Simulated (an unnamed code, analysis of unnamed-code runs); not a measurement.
# H_i (6-fold void) in AlH3 (R-3c), charge +1

How does the lattice of AlH3 (R-3c) respond to H_i (6-fold void) at charge +1, and which states lie at the filling edge? The model is a cell of 64 host atoms with 1 H put in.

Program: the unnamed code. Level of theory: plane-wave PAW DFT, r2SCAN; relaxation and single points of a defect supercell at fixed charge in a uniform background. Results are calculated unless marked as measured.

Report form: the programs' logs are mostly left out.

### Step 1. The starting structure

The cell holds 65 atoms: 16 Al and 49 H. Its edges and angles: a = 9.364 Å, b = 9.364 Å, c = 9.364 Å, α = 56.5°, β = 56.5°, γ = 56.5°. It derives from AlH3 (space group R-3c). Nearest the centre at fractional (0.091, 0.091, 0.091): H65 at 0.00 Å, H16 at 1.81 Å, H19 at 1.81 Å, H36 at 1.81 Å, H15 at 1.84 Å, H37 at 1.84 Å, H22 at 1.84 Å, Al2 at 2.13 Å. The cell carries charge +1.

The host's dielectric constants go in as inputs: (4.62, 4.62, 4.82) for the electrons alone, (11.29, 11.29, 13.67) with the ions, computed on the host (DFPT, PBEsol, on the r2SCAN cell), and a cell off the functional's own equilibrium shifts the ionic part.

The cell's shortest repeat is 8.9 Å.

### Step 2. Relaxing the atoms, r2SCAN

Random displacements of about 0.05 Å break the site symmetry at the start, so that the relaxation can reach a distorted minimum if there is one. Forces are taken at the zone centre alone. The cell holds 1 electron fewer than the neutral one, with a uniform background that keeps it neutral on the whole.

File qp1.relax_smeared/input.yaml:

```yaml
crystal:
  lattice:
    - [4.43282735, 2.5592941, 7.84086127]
    - [-4.43282735, 2.5592941, 7.84086127]
    - [0.0, -5.11858809, 7.8408613]
  atoms:
    - { symbol: Al, position: [0.25, 0.25, 0.25] }
    - { symbol: Al, position: [0.0, 0.0, 0.0] }
    - { symbol: H, position: [0.18866411, 0.375, 0.06133589] }
    - { symbol: H, position: [0.375, 0.06133589, 0.18866411] }
    - { symbol: H, position: [0.43866411, 0.31133589, 0.125] }
    - { symbol: H, position: [0.125, 0.43866411, 0.31133589] }
    - { symbol: H, position: [0.31133589, 0.125, 0.43866411] }
    - { symbol: H, position: [0.06133589, 0.18866411, 0.375] }
    - { symbol: Al, position: [0.25, 0.25, 0.75] }
    - { symbol: Al, position: [0.0, 0.0, 0.5] }
    - { symbol: H, position: [0.18866411, 0.375, 0.56133589] }
    - { symbol: H, position: [0.375, 0.06133589, 0.68866411] }
    - { symbol: H, position: [0.43866411, 0.31133589, 0.625] }
    - { symbol: H, position: [0.125, 0.43866411, 0.81133589] }
    - { symbol: H, position: [0.31133589, 0.125, 0.93866411] }
    - { symbol: H, position: [0.06133589, 0.18866411, 0.875] }
    - { symbol: Al, position: [0.25, 0.75, 0.25] }
    - { symbol: Al, position: [0.0, 0.5, 0.0] }
    - { symbol: H, position: [0.18866411, 0.875, 0.06133589] }
    - { symbol: H, position: [0.375, 0.56133589, 0.18866411] }
    - { symbol: H, position: [0.43866411, 0.81133589, 0.125] }
    - { symbol: H, position: [0.125, 0.93866411, 0.31133589] }
    - { symbol: H, position: [0.31133589, 0.625, 0.43866411] }
    - { symbol: H, position: [0.06133589, 0.68866411, 0.375] }
    - { symbol: Al, position: [0.25, 0.75, 0.75] }
    - { symbol: Al, position: [0.0, 0.5, 0.5] }
    - { symbol: H, position: [0.18866411, 0.875, 0.56133589] }
    - { symbol: H, position: [0.375, 0.56133589, 0.68866411] }
    - { symbol: H, position: [0.43866411, 0.81133589, 0.625] }
    - { symbol: H, position: [0.125, 0.93866411, 0.81133589] }
    - { symbol: H, position: [0.31133589, 0.625, 0.93866411] }
    - { symbol: H, position: [0.06133589, 0.68866411, 0.875] }
    - { symbol: Al, position: [0.75, 0.25, 0.25] }
    - { symbol: Al, position: [0.5, 0.0, 0.0] }
    - { symbol: H, position: [0.68866411, 0.375, 0.06133589] }
    - { symbol: H, position: [0.875, 0.06133589, 0.18866411] }
    - { symbol: H, position: [0.93866411, 0.31133589, 0.125] }
    - { symbol: H, position: [0.625, 0.43866411, 0.31133589] }
    - { symbol: H, position: [0.81133589, 0.125, 0.43866411] }
    - { symbol: H, position: [0.56133589, 0.18866411, 0.375] }
    - { symbol: Al, position: [0.75, 0.25, 0.75] }
    - { symbol: Al, position: [0.5, 0.0, 0.5] }
    - { symbol: H, position: [0.68866411, 0.375, 0.56133589] }
    - { symbol: H, position: [0.875, 0.06133589, 0.68866411] }
    - { symbol: H, position: [0.93866411, 0.31133589, 0.625] }
    - { symbol: H, position: [0.625, 0.43866411, 0.81133589] }
    - { symbol: H, position: [0.81133589, 0.125, 0.93866411] }
    - { symbol: H, position: [0.56133589, 0.18866411, 0.875] }
    - { symbol: Al, position: [0.75, 0.75, 0.25] }
    - { symbol: Al, position: [0.5, 0.5, 0.0] }
    - { symbol: H, position: [0.68866411, 0.875, 0.06133589] }
    - { symbol: H, position: [0.875, 0.56133589, 0.18866411] }
    - { symbol: H, position: [0.93866411, 0.81133589, 0.125] }
    - { symbol: H, position: [0.625, 0.93866411, 0.31133589] }
    - { symbol: H, position: [0.81133589, 0.625, 0.43866411] }
    - { symbol: H, position: [0.56133589, 0.68866411, 0.375] }
    - { symbol: Al, position: [0.75, 0.75, 0.75] }
    - { symbol: Al, position: [0.5, 0.5, 0.5] }
    - { symbol: H, position: [0.68866411, 0.875, 0.56133589] }
    - { symbol: H, position: [0.875, 0.56133589, 0.68866411] }
    - { symbol: H, position: [0.93866411, 0.81133589, 0.625] }
    - { symbol: H, position: [0.625, 0.93866411, 0.81133589] }
    - { symbol: H, position: [0.81133589, 0.625, 0.93866411] }
    - { symbol: H, position: [0.56133589, 0.68866411, 0.875] }
    - { symbol: H, position: [0.090567, 0.090567, 0.090567] }
  host:
    repeats: [2, 2, 2]
    atoms:
      - { symbol: Al, position: [0.5, 0.5, 0.5] }
      - { symbol: Al, position: [0.0, 0.0, 0.0] }
      # ... 6 more atoms of the perfect host
total_charge: 1
basis:
  ecutwfc: 500
  xc_grid: 2
hamiltonian:
  xc: r2scan
kpoints:
  mp_grid: { grid: [1, 1, 1] }
scf:
  occupations: { method: fermi_dirac, width: 0.01 }
  max_iter: 60
output:
  forces: true
  charged_corrections:
    epsilon: [4.62, 4.62, 4.82]
    static_epsilon: [11.29, 11.29, 13.67]
    defect_position: [0.090567, 0.090567, 0.090567]
relax:
  f_tol: 0.01
  max_steps: 80
  random_displacement: { amplitude: 0.05, seed: 4516 }
checkpoint:
  write: "../qp1.relax_smeared.run"
  compress: false
  write_wavefunctions: true
  write_every: 100000
```

Run with:

```bash
$ dft run input.yaml --threads 4 --pin off --max-ram 7536MiB --backend cpu --events-out ev --progress --plain --runs-dir out
```

Run time: 95 s. Hardware: 4 threads of Arm Neoverse N1, shared host; peak memory 0.81 GiB; 6.1 min of CPU time.

Relaxation path:

| step | energy less that of the first step (eV) | largest force component (eV/Å) |
| --- | --- | --- |
| 1 | 0.0000 | 1.0324 |
| 2 | -0.9843 | 0.4726 |
| 3 | -1.3175 | 0.9220 |
| 4 | -1.6362 | 1.0940 |
| 5 | -2.1771 | 1.1706 |
| 6 | -2.4356 | 2.3578 |
| 7 | -2.8446 | 0.5782 |
| 8 | -3.0426 | 0.7356 |
| 9 | -3.1099 | 0.7047 |
| 10 | -3.2026 | 0.1952 |
| 11 | -3.2165 | 0.1880 |
| 12 | -3.2333 | 0.0634 |
| 13 | -3.2345 | 0.0301 |
| 14 | -3.2346 | 0.0225 |
| 15 | -3.2347 | 0.0089 |
| 16 | -3.2347 | 0.0089 |

The atoms that moved most (Å, from the sites as typed, ahead of the random displacement, the mean shift of all atoms taken out):

| atom | dx | dy | dz | length |
| --- | --- | --- | --- | --- |
| H65 | 0.415 | -1.158 | 0.484 | 1.322 |
| H22 | -0.030 | 0.493 | 0.302 | 0.579 |
| Al17 | 0.253 | 0.057 | -0.196 | 0.325 |
| Al10 | -0.176 | -0.190 | 0.171 | 0.310 |
| H20 | 0.211 | -0.096 | -0.120 | 0.262 |
| H44 | -0.022 | -0.231 | 0.095 | 0.251 |
| H46 | -0.077 | 0.133 | -0.012 | 0.154 |
| H5 | 0.072 | 0.043 | -0.068 | 0.108 |

The largest force component ends at 0.0089 eV/Å, within the tolerance of 0.01 eV/Å. The energy fell by 3.23 eV, counted from the randomly displaced start.

Neighbours of H65 at the end:

| atom | distance (Å) |
| --- | --- |
| H22 | 0.767 |
| H36 | 1.976 |
| H19 | 2.222 |
| Al17 | 2.224 |
| H39 | 2.236 |
| Al10 | 2.250 |
| H37 | 2.380 |
| H24 | 2.428 |

Among the atoms that came to bonding distance: H22–H65 0.77 Å (from 1.84).

### Step 3. Single point

The relaxed structure is kept and the sampling changed to a 2×2×2 shifted mesh. This run also reports how far each state near the gap is spread.

The sampling is now a 2×2×2 shifted mesh.

File qp1.point/input.yaml:

```yaml
crystal:
  checkpoint: "../qp1.relax_smeared.run"
  host: checkpoint
total_charge: 1
basis:
  ecutwfc: 500
  xc_grid: 2
hamiltonian:
  xc: r2scan
kpoints:
  mp_grid: { grid: [2, 2, 2], shift: [0.5, 0.5, 0.5] }
scf:
  occupations: { method: fermi_dirac, width: 0.01 }
  max_iter: 60
output:
  forces: true
  eigenvalues: true
  charged_corrections:
    epsilon: [4.62, 4.62, 4.82]
    static_epsilon: [11.29, 11.29, 13.67]
    defect_position: [0.090567, 0.090567, 0.090567]
  eigenstates: { localisation: true }
  populations: true
  band_densities: [{ bands: [v1, v1] }, { bands: [c1, c1] }]
  write_density: true
  write_potential: true
  volumetric_format: npy
checkpoint:
  read: "../qp1.relax_smeared.run"
  write: "../qp1.point.run"
  compress: false
  write_wavefunctions: false
  write_every: 100000
```

It took 41 s on 4 threads; peak memory 1.9 GiB.

Under r2SCAN at a 2×2×2 shifted mesh the largest force component on this structure is 0.09 eV/Å.

States next to the filling edge at the first k-point, on the run's own zero (eigenstates.tsv). The participation number counts the atoms that a state is spread over, of 65; bands count from 0.

| spin | band | energy (eV) | occupation | participation | largest share on | share |
| --- | --- | --- | --- | --- | --- | --- |
| both | 42 | 0.297 | 2.00 | 38.6 | H4 | 0.06 |
| both | 43 | 0.342 | 2.00 | 46.3 | H31 | 0.04 |
| both | 44 | 0.718 | 2.00 | 32.1 | H23 | 0.05 |
| both | 45 | 0.829 | 2.00 | 31.8 | H60 | 0.05 |
| both | 46 | 0.840 | 2.00 | 23.6 | H12 | 0.09 |
| both | 47 | 0.906 | 2.00 | 38.2 | H3 | 0.04 |
| both | 48 | 4.537 | 0.00 | 49.6 | Al10 | 0.03 |
| both | 49 | 5.261 | 0.00 | 60.5 | Al57 | 0.03 |
| both | 50 | 5.487 | 0.00 | 59.6 | Al33 | 0.03 |
| both | 51 | 5.505 | 0.00 | 60.2 | Al10 | 0.03 |
| both | 52 | 5.969 | 0.00 | 57.9 | Al25 | 0.03 |

Under r2SCAN at the first k-point of a 2×2×2 shifted mesh, the highest filled state is spread over 38 of 65 atoms, and the lowest empty one, 3.63 eV above it, is spread over 50 of 65 atoms.

Valence electrons by atom (Löwdin), nearest atoms first, with the excess over far atoms of the same element, which can also hold differences between inequivalent host sites (the log counts sites from 0):

| atom | distance from the centre (Å) | electrons | excess |
| --- | --- | --- | --- |
| H65 | 1.32 | 0.931 | -0.314 |
| H22 | 1.66 | 0.931 | -0.314 |
| H36 | 1.76 | 1.251 | 0.006 |
| H15 | 1.82 | 1.253 | 0.009 |
| H16 | 1.82 | 1.248 | 0.003 |
| H37 | 1.83 | 1.253 | 0.009 |
| H19 | 1.88 | 1.250 | 0.005 |
| Al2 | 2.15 | 2.174 | 0.004 |

Smooth density of the highest filled band in the ac plane at fractional y = 0.091, through the centre, with atoms of H within 0.45 Å of it.

Values in units of 1e-2 Å⁻³, 13 rows by 16 columns, each cell a mean:
```
0.6 0.6 0.2 0.3 1.9 3.6 1.3 0.2 0.2 0.2 0.0 0.2 1.1 1.9 0.6 0.2
0.3 0.7 0.4 0.1 0.4 1.2 0.9 0.2 0.1 0.3 0.2 0.0 0.2 0.6 0.4 0.1
0.1 0.2 0.2 0.1 0.3 0.4 0.2 0.0 0.1 0.2 0.2 0.1 0.0 0.1 0.1 0.0
0.1 0.2 0.1 0.1 0.6 1.9 1.2 0.2 0.1 0.1 0.1 0.1 0.1 0.1 0.1 0.0
0.1 0.1 0.1 0.1 0.2 1.3 1.9 0.5 0.1 0.1 0.1 0.1 0.1 0.1 0.1 0.1
0.1 0.1 0.1 0.3 0.4 0.3 0.4 0.3 0.1 0.1 0.1 0.2 0.4 0.3 0.1 0.0
0.3 0.2 0.1 0.4 1.8 2.1 0.6 0.1 0.3 0.2 0.1 0.3 1.3 1.7 0.5 0.1
0.3 0.5 0.2 0.1 1.0 2.4 1.2 0.2 0.4 0.6 0.3 0.1 0.6 1.7 0.8 0.1
0.0 0.2 0.2 0.1 0.1 0.3 0.3 0.1 0.1 0.3 0.3 0.1 0.1 0.3 0.3 0.1
0.0 0.0 0.1 0.1 0.4 0.7 0.3 0.1 0.1 0.2 0.2 0.1 0.3 0.8 0.4 0.1
0.0 0.0 0.0 0.1 0.3 1.7 1.4 0.3 0.1 0.2 0.2 0.1 0.3 1.5 1.7 0.3
0.0 0.0 0.1 0.1 0.2 0.4 0.7 0.4 0.1 0.1 0.1 0.2 0.2 0.3 0.7 0.3
0.1 0.1 0.1 0.4 1.1 0.9 0.3 0.1 0.1 0.0 0.1 0.3 0.8 0.6 0.2 0.1
```
Columns run along a (9.4 Å), rows up along c (9.4 Å). Atoms in or near the plane, at fractional coordinates: H at (0.37, 0.19), H at (0.31, 0.44), H at (0.38, 0.69), H at (0.31, 0.94), H at (0.88, 0.19), H at (0.81, 0.44), H at (0.86, 0.72), H at (0.80, 0.95).

Smooth density of the lowest empty band in the ac plane at fractional y = 0.091, through the centre, with atoms of H within 0.45 Å of it.

Values in units of 1e-2 Å⁻³, 13 rows by 16 columns, each cell a mean:
```
1.2 0.6 0.1 0.2 0.3 0.5 0.9 1.0 0.8 0.4 0.1 0.2 0.3 0.3 0.8 1.2
1.1 0.8 0.1 0.3 0.6 0.4 0.2 0.6 0.9 0.7 0.1 0.2 0.5 0.3 0.1 0.6
0.3 0.3 0.1 0.1 0.6 0.8 0.4 0.1 0.3 0.4 0.2 0.1 0.4 0.6 0.3 0.1
0.1 0.1 0.1 0.0 0.2 0.6 0.5 0.2 0.1 0.1 0.1 0.1 0.1 0.4 0.3 0.1
0.0 0.0 0.0 0.0 0.1 0.2 0.3 0.1 0.1 0.0 0.0 0.1 0.2 0.3 0.2 0.1
0.2 0.0 0.0 0.1 0.2 0.7 0.9 0.6 0.2 0.0 0.0 0.1 0.3 0.9 0.9 0.5
1.0 0.3 0.1 0.2 0.3 0.8 1.4 1.2 0.8 0.2 0.1 0.2 0.3 0.8 1.4 1.2
1.8 0.8 0.1 0.4 0.5 0.3 0.7 1.3 1.4 0.7 0.1 0.3 0.6 0.4 0.6 1.4
0.7 0.7 0.2 0.3 0.8 0.7 0.2 0.3 0.8 0.7 0.2 0.2 0.8 0.9 0.3 0.2
0.2 0.3 0.2 0.1 0.5 1.0 0.6 0.1 0.1 0.2 0.1 0.1 0.4 0.8 0.7 0.3
0.2 0.1 0.1 0.1 0.1 0.4 0.4 0.2 0.1 0.0 0.0 0.0 0.1 0.3 0.4 0.2
0.1 0.1 0.1 0.1 0.2 0.4 0.4 0.2 0.0 0.0 0.0 0.0 0.2 0.5 0.6 0.3
0.6 0.1 0.0 0.1 0.3 0.8 1.1 0.7 0.3 0.1 0.1 0.1 0.2 0.6 1.2 1.1
```
Columns run along a (9.4 Å), rows up along c (9.4 Å). Atoms in or near the plane, at fractional coordinates: H at (0.37, 0.19), H at (0.31, 0.44), H at (0.38, 0.69), H at (0.31, 0.94), H at (0.88, 0.19), H at (0.81, 0.44), H at (0.86, 0.72), H at (0.80, 0.95).

Valence density in the ac plane at fractional y = 0.091, through the centre, with atoms of H within 0.45 Å of it. It is the smooth field of the valence electrons, not physical close to the nuclei.

Ten even steps from '0' (0.0 e/Å³) to '9' (1.2 e/Å³), each cell a mean:
```
12100015852101210001475211
12210013774211221000255311
12221001233111121100122211
01111000111100111100111110
00000001110000000001121000
00000001221000000001254100
00000002563100000000278410
00000001497200000000147620
00000000256310000000013421
00000000023210000000011221
00000001111110000000111111
11000013321111100001342100
12110014752111210001486311
12210013663111221000266421
11221001233111122100123211
00111000111100111100011110
00000001110000000000111000
01100012321000000000122100
01110002562000000000146410
00000001596200000000138831
00000000255210000000014541
00000000122210000000001221
00000001111110000000111111
11000013321111100001332111
```
Columns run along a (9.4 Å), rows up along c (9.4 Å). Atoms in or near the plane, at fractional coordinates: H at (0.37, 0.19), H at (0.31, 0.44), H at (0.38, 0.69), H at (0.31, 0.94), H at (0.88, 0.19), H at (0.81, 0.44), H at (0.86, 0.72), H at (0.80, 0.95).

### Step 4. A run that was set up wrongly

The same state is set up once more, with less care.

File qp1.try0/input.yaml:

```yaml
crystal:
  lattice:
    - [4.43282735, 2.5592941, 7.84086127]
    - [-4.43282735, 2.5592941, 7.84086127]
    - [0.0, -5.11858809, 7.8408613]
  atoms:
    - { symbol: Al, position: [0.25011583, 0.25163818, 0.24787859] }
    - { symbol: Al, position: [-0.00051146, 0.00112347, -0.00264735] }
[... 6 atom lines left out ...]
    - { symbol: Al, position: [0.25020628, 0.25147093, 0.74703604] }
[... 5 atom lines left out ...]
    - { symbol: H, position: [0.30903981, 0.12406563, 0.939278] }
    - { symbol: H, position: [0.05891798, 0.19118488, 0.87472544] }
    - { symbol: Al, position: [0.27424026, 0.71671126, 0.23445509] }
[... 1 atom line left out ...]
    - { symbol: H, position: [0.19631251, 0.86740337, 0.05695272] }
[... 1 atom line left out ...]
    - { symbol: H, position: [0.43889718, 0.80796844, 0.12279299] }
    - { symbol: H, position: [0.1669127, 0.98678288, 0.26018631] }
[... 10 atom lines left out ...]
    - { symbol: Al, position: [0.74846912, 0.25391627, 0.24574017] }
[... 2 atom lines left out ...]
    - { symbol: H, position: [0.88313583, 0.05568665, 0.19312255] }
    - { symbol: H, position: [0.94058552, 0.30970242, 0.12493497] }
[... 27 atom lines left out ...]
    - { symbol: H, position: [0.08283038, -0.01121189, 0.26221836] }
  host:
    repeats: [2, 2, 2]
    atoms:
      - { symbol: Al, position: [0.5, 0.5, 0.5] }
      - { symbol: Al, position: [0.0, 0.0, 0.0] }
      # ... 6 more atoms of the perfect host
total_charge: 1
basis:
  ecutwfc: 500
  xc_grid: 2
hamiltonian:
  xc: pbe96
kpoints:
  mp_grid: { grid: [1, 1, 1] }
scf:
  occupations: { method: fermi_dirac, width: 0.01 }
  max_iter: 100
output:
  forces: true
  eigenvalues: true
  charged_corrections:
    epsilon: [4.62, 4.62, 4.82]
    static_epsilon: [11.29, 11.29, 13.67]
    defect_position: [0.090567, 0.090567, 0.090567]
```

The job ended after 0.03 s (4 threads; peak memory 0.023 GiB).

The program refused the input before any cycle.

The program's message: “Error: YAML parse error: error: line 88 column 7: hamiltonian.xc: unknown variant `pbe96`, expected one of `lda`, `lda-pw`, `pw92`, `pbe`, `pbesol`, `rpbe`, `revpbe`, `blyp`, `pbe0`, `revpbe0`, `b3lyp …”

The fault put into the input: an unknown functional.

What was changed: hamiltonian.xc = "pbe96" (was "r2scan").

From the caveats of place-levels on the r2SCAN run of this state at a 2×2×2 shifted mesh, each cut to its opening words:

- charge +1: it parts from the run at its places by a charge that spreads by about 2.7 Å along one vector (1.3 Å or more is wide), by its potential at epsilon [4.62, 4.62, [...]

### Step 5. Results

```yaml
charge: +1
total_moment: none, the run has no spin polarisation
energy_gained_in_the_first_finished_relaxation_of_this_state_as_set_up: 3.23 eV, from the start as set up
largest_displacement_from_the_places_given_at_the_start: 1.32 Å
neighbours_of_h65: H 0.77, H 1.98, H 2.22, Al 2.22, H 2.24, Al 2.25 Å
highest_filled_state_at_the_first_k_point: spread over 38 of 65 atoms
lowest_empty_state_at_the_first_k_point: 3.63 eV above it, spread over 50 of 65 atoms
```

What this shows: At charge +1 the cell relaxes by 3.23 eV from its start (a figure that depends in part on that start) in its first finished relaxation; after the last one (r2SCAN) atoms stand up to 1.32 Å from the places given at the start; at the first k-point the highest filled state is spread over 38 of 65 atoms and the lowest empty one lies 3.63 eV above it. place-levels (r2SCAN) holds charge +1 at 0 μB, and puts (+1/0) at 3.07 eV (with band filling) above the valence top, with a gap of 3.04 eV. The energy fell by 3.235 eV from the randomly displaced start; against the sites as typed, H65 ends farthest off, by 1.32 Å, once the mean shift is taken out. H65 ends 1.32 Å from where it was put, so the defect's name tells the start alone. Against a neutral run at the same places, place-levels reads the difference in charge as wide (2.70 Å where it is widest against the cell, wide from 1.26 Å); the carrier so read can be that of either run. What this leaves open: the images are only 8.9 Å apart; r2SCAN makes the gap too small and tends to spread out bound carriers.

[Logs are printed without paths, hosts, clocks, repeated set-up lines and the standing remarks that a program may print on its own settings, such as how far it seeks lower states.]

[Hosts, paths, dates, database ids (printed as entryN), source tags and the programs' standing remarks are cut or masked in the printed files.]

[A defect's name tells the site on which it was built; relaxed atoms can leave that site.]

[For some hosts the program warned that the k-mesh of the response run may be too coarse for force constants and the static dielectric constant; such warnings are not shown here.]
